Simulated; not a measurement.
# The energy per atom of Ti6O (P-31c)

A reference phase for chemical potentials: Ti6O (P-31c).

Method: plane-wave PAW DFT, PBEsol; relaxation of a reference phase for chemical potentials; PAW set soft_1.

### Step 1. The structure

The structure is trigonal, space group P-31c (No. 163). The conventional cell has a = 5.105 Å, b = 5.105 Å, c = 9.455 Å, α = 90.00°, β = 90.00°, γ = 120.00°. Ti has 1 O at 2.09 Å nearest. Nearest to O lie 6 Ti at 2.09 Å. Farther neighbours and most contacts between anions are not listed.

### Step 2. Reference phase

Cell and atoms are relaxed together, until forces and stress fall under their thresholds.

The input, pbesol/input.yaml:

```yaml
crystal:
  lattice:
    - [5.1053005, 0.0, 0.0]
    - [-2.5526502, 4.4213199, 0.0]
    - [0.0, 0.0, 9.4549219]
  atoms:
    - { symbol: Ti, position: [0.66819234, 0.6637988, 0.38118347] }
    - { symbol: Ti, position: [0.33180766, 0.99560646, 0.88118347] }
    - { symbol: Ti, position: [0.6637988, 0.99560646, 0.61881653] }
    - { symbol: Ti, position: [0.6637988, 0.66819234, 0.88118347] }
    - { symbol: Ti, position: [0.3362012, 0.33180766, 0.11881653] }
    - { symbol: Ti, position: [0.99560646, 0.33180766, 0.38118347] }
    - { symbol: Ti, position: [0.3362012, 0.00439354, 0.38118347] }
    - { symbol: Ti, position: [0.66819234, 0.00439354, 0.11881653] }
    - { symbol: Ti, position: [0.00439354, 0.3362012, 0.88118347] }
    - { symbol: Ti, position: [0.33180766, 0.3362012, 0.61881653] }
    - { symbol: Ti, position: [0.00439354, 0.66819234, 0.61881653] }
    - { symbol: Ti, position: [0.99560646, 0.6637988, 0.11881653] }
    - { symbol: O, position: [0.66666667, 0.33333333, 0.25] }
    - { symbol: O, position: [0.33333333, 0.66666667, 0.75] }
basis:
  ecutwfc: 420
  xc_grid: 2
hamiltonian:
  xc: pbesol
  pseudopotentials: { kind: paw, paw: { folder: soft_1 }, xc_functional: pbe }
kpoints:
  mp_grid: { grid: [9, 9, 4] }
scf:
  occupations: { method: fermi_dirac, width: 0.05 }
  max_iter: 150
output:
  forces: true
  stress: true
relax:
  f_tol: 0.01
  max_steps: 60
  cell: {}
checkpoint:
  write: "../pbesol.run"
  compress: false
  write_wavefunctions: false
  write_every: 100000
```

The run is started by

```
$ dft run input.yaml --threads 4 --pin off --max-ram 15073MiB --backend cpu --events-out ev --progress --plain --runs-dir out
```

Numbers of over 12 decimals in the logs are rounded to 6 here.

What it wrote:

```text
[... repeated set-up lines and file paths are left out, and long positions are rounded to six places ...]
Engine: dft, aarch64-unknown-linux-gnu
Pseudopotentials: kind: paw
Pseudopotential: Ti, paw, valence charge 12, recommended cutoff 420 eV (normal), soft_1/Ti.paw
Pseudopotential: O, paw, valence charge 6, recommended cutoff 420 eV (normal), soft_1/O.paw
Functional definition: PBEsol
  exchange = pbesol_x
  correlation = pbesol_c
Crystal: 14 atoms, lattice volume = 213.418 Å³
Basis set: ecut = 420 eV, 4213 PW (Γ), exchange–correlation on 72×72×128 points (8 copies of the dense FFT grid, shifted against one another)
Bands: 94, of which v1, the nominal top of the filled ones, is band 78 counted from 1 (77 counted from 0)
Symmetry: 12 space group operations
Space group: P-31c (ITA 163), of the structure as read, at distance tolerance 6.0e-5 Å
k-points: 43 of 324
Non-local potential: Ti, projectors of the file, l = 0: 3, l = 1: 2, l = 2: 3, l = 3: 1
Non-local potential: O, projectors of the file, l = 0: 2, l = 1: 2, l = 2: 1
PAW form: soft (Blöchl's): semilocal exchange-correlation on the pseudo side does not see the compensation charge
PAW frozen core: Ti, regenerated for the run's functional, and the local potential with it (the file was generated under x = pbe(κ = 0.804, μ = 0.219515), c = pbe(β = 0.066725))
PAW frozen core: O, regenerated for the run's functional, and the local potential with it (the file was generated under x = pbe(κ = 0.804, μ = 0.219515), c = pbe(β = 0.066725))
PAW one-centre angular grid: Ti, 590 points (default); XC on 64 Gauss nodes
PAW one-centre angular grid: O, 110 points (default); XC on 64 Gauss nodes
Initial density: superposition of atomic densities (chi_scale 0.1, normalization cell, long waves kept (reshape's long-wave potential 0.05 eV rms))
Initial wavefunctions: pseudopotential atomic-orbital guess
Functional: x = pbesol(κ = 0.804, μ = 0.123457), c = pbesol(β = 0.046)
SCF iter   1: F=—  HF=-30828.577532 eV  |F-HF|=—  |Δ(HF+E_count)|=         —  Δρ=1.39e-1  dr2=6.61e1  ethr=3.10e-3  ⟨swp⟩=7.3  Hψ=15109  notcnv=0
preconditioner: auto → Kerker (q_TF=auto, 2.589 Å⁻¹)  [metal: Δε(μ)=0.004 eV  Ē_g=3.999 eV  σ=0.050 eV  W_gap=0.02  n_scr=66 (ndim 8)  ℏωp=19.7 eV  f_vac=0.000  D(μ)=8.42/eV (n_scr^D=68)]
SCF iter   2: F=—  HF=-30817.822065 eV  |F-HF|=—  |Δ(HF+E_count)|=    1.08e1  Δρ=3.92e-2  dr2=8.31e0  ethr=3.10e-3  ⟨swp⟩=4.3  Hψ=9007  notcnv=0
SCF iter   3: F=—  HF=-30816.344120 eV  |F-HF|=—  |Δ(HF+E_count)|=    1.48e0  Δρ=2.00e-2  dr2=2.76e0  ethr=3.10e-3  ⟨swp⟩=2.0  Hψ=6136  notcnv=0
SCF iter   4: F=—  HF=-30815.588775 eV  |F-HF|=—  |Δ(HF+E_count)|=   7.55e-1  Δρ=5.17e-3  dr2=1.38e-1  ethr=1.77e-3  ⟨swp⟩=2.3  Hψ=6011  notcnv=0
SCF iter   5: F=—  HF=-30815.553484 eV  |F-HF|=—  |Δ(HF+E_count)|=   3.53e-2  Δρ=1.71e-3  dr2=9.66e-3  ethr=8.87e-5  ⟨swp⟩=2.3  Hψ=6701  notcnv=0  defer=1
SCF iter   6: F=—  HF=-30815.551415 eV  |F-HF|=—  |Δ(HF+E_count)|=   2.07e-3  Δρ=3.73e-4  dr2=3.03e-4  ethr=6.19e-6  ⟨swp⟩=2.0  Hψ=5344  notcnv=0
SCF iter   7: F=—  HF=-30815.551360 eV  |F-HF|=—  |Δ(HF+E_count)|=   5.46e-5  Δρ=6.19e-5  dr2=1.12e-5  ethr=1.94e-7  ⟨swp⟩=2.0  Hψ=5349  notcnv=0
SCF iter   8: F=—  HF=-30815.551061 eV  |F-HF|=—  |Δ(HF+E_count)|=   2.99e-4  Δρ=2.13e-5  dr2=9.38e-7  ethr=7.16e-9  ⟨swp⟩=2.0  Hψ=7015  notcnv=0
SCF iter   9: F=-30815.551061 eV  HF=-30815.551061 eV  |F-HF|=3.12e-8  |Δ(HF+E_count)|=   2.36e-7  Δρ=5.30e-6  dr2=5.84e-8  ethr=6.41e-11  ⟨swp⟩=5.0  Hψ=12525  notcnv=0
SCF 1 converged in 9 iterations: F = -30815.551061 eV  dr2 = 5.84e-8
  greatest PAW one-centre occupation: 0.999 electrons in one spin orbital (limit 2), on the Ti atom at site 11 (counted from 0), in its partial waves of l = 0
relax step   1: F+E_penalty+E_count = -30815.55106084 eV  Δ(F+E_penalty+E_count) = +0.000e0 eV  max|allowed force component| = 1.070e-1 eV/Å  Δτ_max = 0.0000 Å  P = -4.199 GPa  Ω = 213.418 Å³  (9 SCF iters, dr2 threshold 1.00e-7 eV, accepted)
[... the SCF cycles and remarks between the steps are left out from here to the last step ...]
relax step   2: F+E_penalty+E_count = -30815.45872411 eV  Δ(F+E_penalty+E_count) = +9.234e-2 eV  max|allowed force component| = 4.827e-1 eV/Å  Δτ_max = 0.0322 Å  P = +4.377 GPa  Ω = 200.132 Å³  energy of the carried Pulay correction = +9.002e-3 eV  (6 SCF iters, dr2 threshold 1.40e-6 eV, rejected (line search))
relax step   3: F+E_penalty+E_count = -30815.64105835 eV  Δ(F+E_penalty+E_count) = -9.000e-2 eV  max|allowed force component| = 4.588e-2 eV/Å  Δτ_max = 0.0042 Å  P = -0.381 GPa  Ω = 207.603 Å³  energy of the carried Pulay correction = +3.870e-3 eV  (9 SCF iters, accepted)
relax step   4: F+E_penalty+E_count = -30815.64293100 eV  Δ(F+E_penalty+E_count) = -1.873e-3 eV  max|allowed force component| = 1.567e-2 eV/Å  Δτ_max = 0.0023 Å  P = +0.042 GPa  Ω = 207.086 Å³  energy of the carried Pulay correction = +4.219e-3 eV  (6 SCF iters, dr2 threshold 3.75e-7 eV, accepted)
relax step   5: F+E_penalty+E_count = -30815.64299771 eV  Δ(F+E_penalty+E_count) = -6.671e-5 eV  max|allowed force component| = 1.991e-3 eV/Å  Δτ_max = 0.0013 Å  P = -0.007 GPa  Ω = 207.150 Å³  energy of the carried Pulay correction = +4.176e-3 eV  (6 SCF iters, dr2 threshold 1.53e-8 eV, accepted)
Initial wavefunctions: pseudopotential atomic-orbital guess (no wavefunctions were taken with the density)
iter 1 solved again at ethr=7.67e-7 eV; its pass at ethr=3.10e-3 eV (dr2=1.20e-3 eV) is discarded
SCF iter   1: F=—  HF=-30815.639432 eV  |F-HF|=—  |Δ(HF+E_count)|=         —  Δρ=8.83e-5  dr2=2.23e-6  ethr=7.67e-7  ⟨swp⟩=3.0  Hψ=23101  notcnv=0
eigensolver tolerance schedule: the retry pair's looser diagonalisation over-reported the residual by 536.00 of it (diagonalisation noise at 0.15 of the residual, at the tolerance the schedule requests for it); [...]
SCF iter   2: F=—  HF=-30815.639239 eV  |F-HF|=—  |Δ(HF+E_count)|=   1.93e-4  Δρ=4.35e-5  dr2=6.72e-7  ethr=1.43e-9  ⟨swp⟩=2.0  Hψ=7413  notcnv=0
SCF iter   3: F=—  HF=-30815.639239 eV  |F-HF|=—  |Δ(HF+E_count)|=   4.35e-7  Δρ=1.29e-5  dr2=5.13e-8  ethr=4.31e-10  ⟨swp⟩=2.0  Hψ=4386  notcnv=0
SCF iter   4: F=—  HF=-30815.639239 eV  |F-HF|=—  |Δ(HF+E_count)|=   3.09e-8  Δρ=7.85e-7  dr2=9.54e-10  ethr=3.29e-11  ⟨swp⟩=2.0  Hψ=5182  notcnv=0
SCF iter   5: F=—  HF=-30815.639239 eV  |F-HF|=—  |Δ(HF+E_count)|=  2.98e-10  Δρ=2.55e-7  dr2=1.77e-10  ethr=1.00e-12  ⟨swp⟩=2.0  Hψ=4819  notcnv=0
SCF iter   6: F=-30815.639239 eV  HF=-30815.639239 eV  |F-HF|=1.09e-11  |Δ(HF+E_count)|=  4.37e-11  Δρ=8.20e-8  dr2=2.57e-11  ethr=1.00e-12  ⟨swp⟩=3.0  Hψ=10933  notcnv=0
SCF 6 converged in 6 iterations: F = -30815.639239 eV  dr2 = 2.57e-11
relax step   6: F+E_penalty+E_count = -30815.63923923 eV  Δ(F+E_penalty+E_count) = +3.758e-3 eV  max|allowed force component| = 2.172e-3 eV/Å  Δτ_max = 0.0000 Å  P = -0.025 GPa  Ω = 207.150 Å³  stress off target by 3.19e-2 GPa  SCF on the basis re-selected at this cell (its energy is not comparable with the rows above)  (6 SCF iters)
basis re-selected at this cell: Δ(F+E_penalty+E_count) = +3.758e-3 eV, ΔP = -0.018 GPa vs the last step (what re-selecting the basis moved, of the pressure what is left beyond the Pulay correction that the steps carried, after the strain that the cell walked [...]
SCF converged after 6 iterations
Free energy (F): -30815.639239 eV
Harris-Foulkes:  -30815.639239 eV  (|F-HF|=1.09e-11)
Internal energy: -30815.567387 eV  (E = F + TS)
E sigma→0 (E₀):  -30815.603313 eV
Entropy (-TS):   -0.071853 eV (-5.132 meV/atom)
Fermi energy:    14.051506 eV
--- Per-component energies (eV) ---
  E_band       = -1764.573530
  E_kinetic    = 3717.207752
  E_local      = -10847.929890  (includes V_loc(G=0)·N_el)
  E_nonlocal   = 847.462676
  E_hartree    = 4306.834085
  E_xc         = -1528.863083
  E_vxc        = -1927.484885  (∫ρ·V_xc dr)
  E_paw        = -12520.370063  (= ΣΔE_a)
  E_vpaw       = -2167.497717  (= ΣTr[D̂ρ^β])
  E_aug_tail   = 0.000508  (compensation charges beyond the density's cutoff)
  E_ewald      = -14791.652562
  E_core_change = 1.743190  (= ΣΔE_core)
  E_smearing   = -0.071853  (= −TS)
  E_closure    = 0.000000  (closes the sum)
  Σ components = -30815.639239   (vs F -30815.639239, Δ=0.00e0)
--- Forces (eV/Å), atoms counted from 1 ---
  atom   1  Ti     0.00130928    -0.00175209     0.00149338
  atom   2  Ti     0.00086271    -0.00200991     0.00149338
  atom   3  Ti    -0.00086271    -0.00200991    -0.00149338
  atom   4  Ti    -0.00217199     0.00025782     0.00149338
  atom   5  Ti     0.00217199    -0.00025782    -0.00149338
  atom   6  Ti    -0.00217199    -0.00025782     0.00149338
  atom   7  Ti     0.00086271     0.00200991     0.00149338
  atom   8  Ti    -0.00086271     0.00200991    -0.00149338
  atom   9  Ti     0.00130928     0.00175209     0.00149338
  atom  10  Ti    -0.00130928     0.00175209    -0.00149338
  atom  11  Ti     0.00217199     0.00025782    -0.00149338
  atom  12  Ti    -0.00130928    -0.00175209    -0.00149338
  atom  13  O     -0.00000000     0.00000000     0.00000000
  atom  14  O      0.00000000    -0.00000000    -0.00000000
  max |Σ_I F_I| component: 3.45e-17 eV/Å
--- Stress (GPa, compression-positive) ---
       -0.031944      -0.000000      -0.000000
        0.000000      -0.031944       0.000000
       -0.000000       0.000000      -0.010077
  P = ⅓ Tr σ = -0.0247 GPa (-0.247 kbar)
--- Relaxed structure (5 steps of the walk, 4 accepted, 1 SCFs on fresh bases) ---
  F+E_penalty+E_count = -30815.63923923 eV   max|allowed force component| = 2.172e-3 eV/Å   (the final SCF, on the basis selected at the relaxed cell)
  cell:  # Å, volume = 207.1501 Å³
    - [5.052780, -2.8570538889837446e-8, 3.1699983123540317e-18]
    - [-2.526390, 4.375836, -3.1699982916565995e-18]
    - [5.870778117752575e-18, -3.3894953266370157e-18, 9.369010]
  atoms:
    - { symbol: Ti, position: [0.668076, 0.663975, 0.380460] }
    - { symbol: Ti, position: [0.331924, 0.995898, 0.880460] }
    - { symbol: Ti, position: [0.663975, 0.995898, 0.619540] }
    - { symbol: Ti, position: [0.663975, 0.668076, 0.880460] }
    - { symbol: Ti, position: [0.336025, 0.331924, 0.119540] }
    - { symbol: Ti, position: [0.995898, 0.331924, 0.380460] }
    - { symbol: Ti, position: [0.336025, 0.004102, 0.380460] }
    - { symbol: Ti, position: [0.668076, 0.004102, 0.119540] }
    - { symbol: Ti, position: [0.004102, 0.336025, 0.880460] }
    - { symbol: Ti, position: [0.331924, 0.336025, 0.619540] }
    - { symbol: Ti, position: [0.004102, 0.668076, 0.619540] }
    - { symbol: Ti, position: [0.995898, 0.663975, 0.119540] }
    - { symbol: O, position: [0.666667, 0.333333, 0.250000] }
    - { symbol: O, position: [0.333333, 0.666667, 0.750000] }
```

Wall time 79 s (4 threads of Arm Neoverse V1, shared host); peak memory 1.2 GiB.

This run has no spin polarisation, although Ti can carry a moment.

Step by step:

```tsv
step	energy less that of the first step (eV)	largest force component (eV/Å)	pressure (GPa)	volume (Å³)
1	0.0000	0.1070	-4.20	213.42
2	0.0923	0.4827	4.38	200.13
3	-0.0900	0.0459	-0.38	207.60
4	-0.0919	0.0157	0.04	207.09
5	-0.0919	0.0020	-0.01	207.15
6*	-0.0882	0.0022	-0.02	207.15
```

Relaxation steps marked * repeat the geometry before them on a plane-wave basis chosen anew for their cell, so energy and pressure can jump there. Relaxation step 2 was tried and not accepted.

Forces are held to the 12 operations that the run works with; a distortion that breaks them can't arise in this run.

```tsv
conventional cell, symmetrised	before	after	change
a (Å)	5.105	5.053	-1.0 %
b (Å)	5.105	5.053	-1.0 %
c (Å)	9.455	9.369	-0.9 %
volume (Å³/atom)	15.24	14.80	-2.9 %
```

The relaxed structure:

```xyz
14
Lattice="5.0528 0.0000 0.0000 -2.5264 4.3758 0.0000 0.0000 0.0000 9.3690" Properties=species:S:1:pos:R:3 pbc="T T T"
Ti    1.6982    2.9054    3.5645
Ti   -0.8389    4.3579    8.2490
Ti    0.8389    4.3579    5.8045
Ti    1.6671    2.9234    8.2490
Ti    0.8593    1.4524    1.1200
Ti    4.1935    1.4524    3.5645
Ti    1.6875    0.0179    3.5645
Ti    3.3653    0.0179    1.1200
Ti   -0.8282    1.4704    8.2490
Ti    0.8282    1.4704    5.8045
Ti   -1.6671    2.9234    5.8045
Ti    3.3546    2.9054    1.1200
O     2.5264    1.4586    2.3423
O     0.0000    2.9172    7.0268
```

This step gave:

* energy per atom on the program's zero: -2201.1145 eV

The relaxation ends with a largest force component of 0.0022 eV/Å and a pressure of -0.02 GPa.

### Step 3. What came out

```
formation energy from Ti (hcp) and O (O2 molecule) : -0.873 eV/atom
volume per atom, start and end                     : 15.24 and 14.80 Å³
cell vectors at the end, lengths                   : 5.053, 5.053, 9.369 Å
```

What this shows: The cell shrank by 2.9 % in volume. From the first step to the last the energy fell by 0.088 eV, across changes of basis, and the largest move was 0.007 Å (Ti6 and 11 other atoms alike). The energy per atom is on the program's own zero and has a meaning only in differences between runs alike.

[Logs are printed without paths, hosts, clocks, repeated set-up lines and the standing remarks that a program may print on its own settings, such as how far it seeks lower states.]

[Elemental Th, Pa, Ac and Ra were run at their measured lattice, without relaxation.]

[Hosts, paths, dates, database ids (printed as entryN), source tags and the programs' standing remarks are cut or masked in the printed files.]
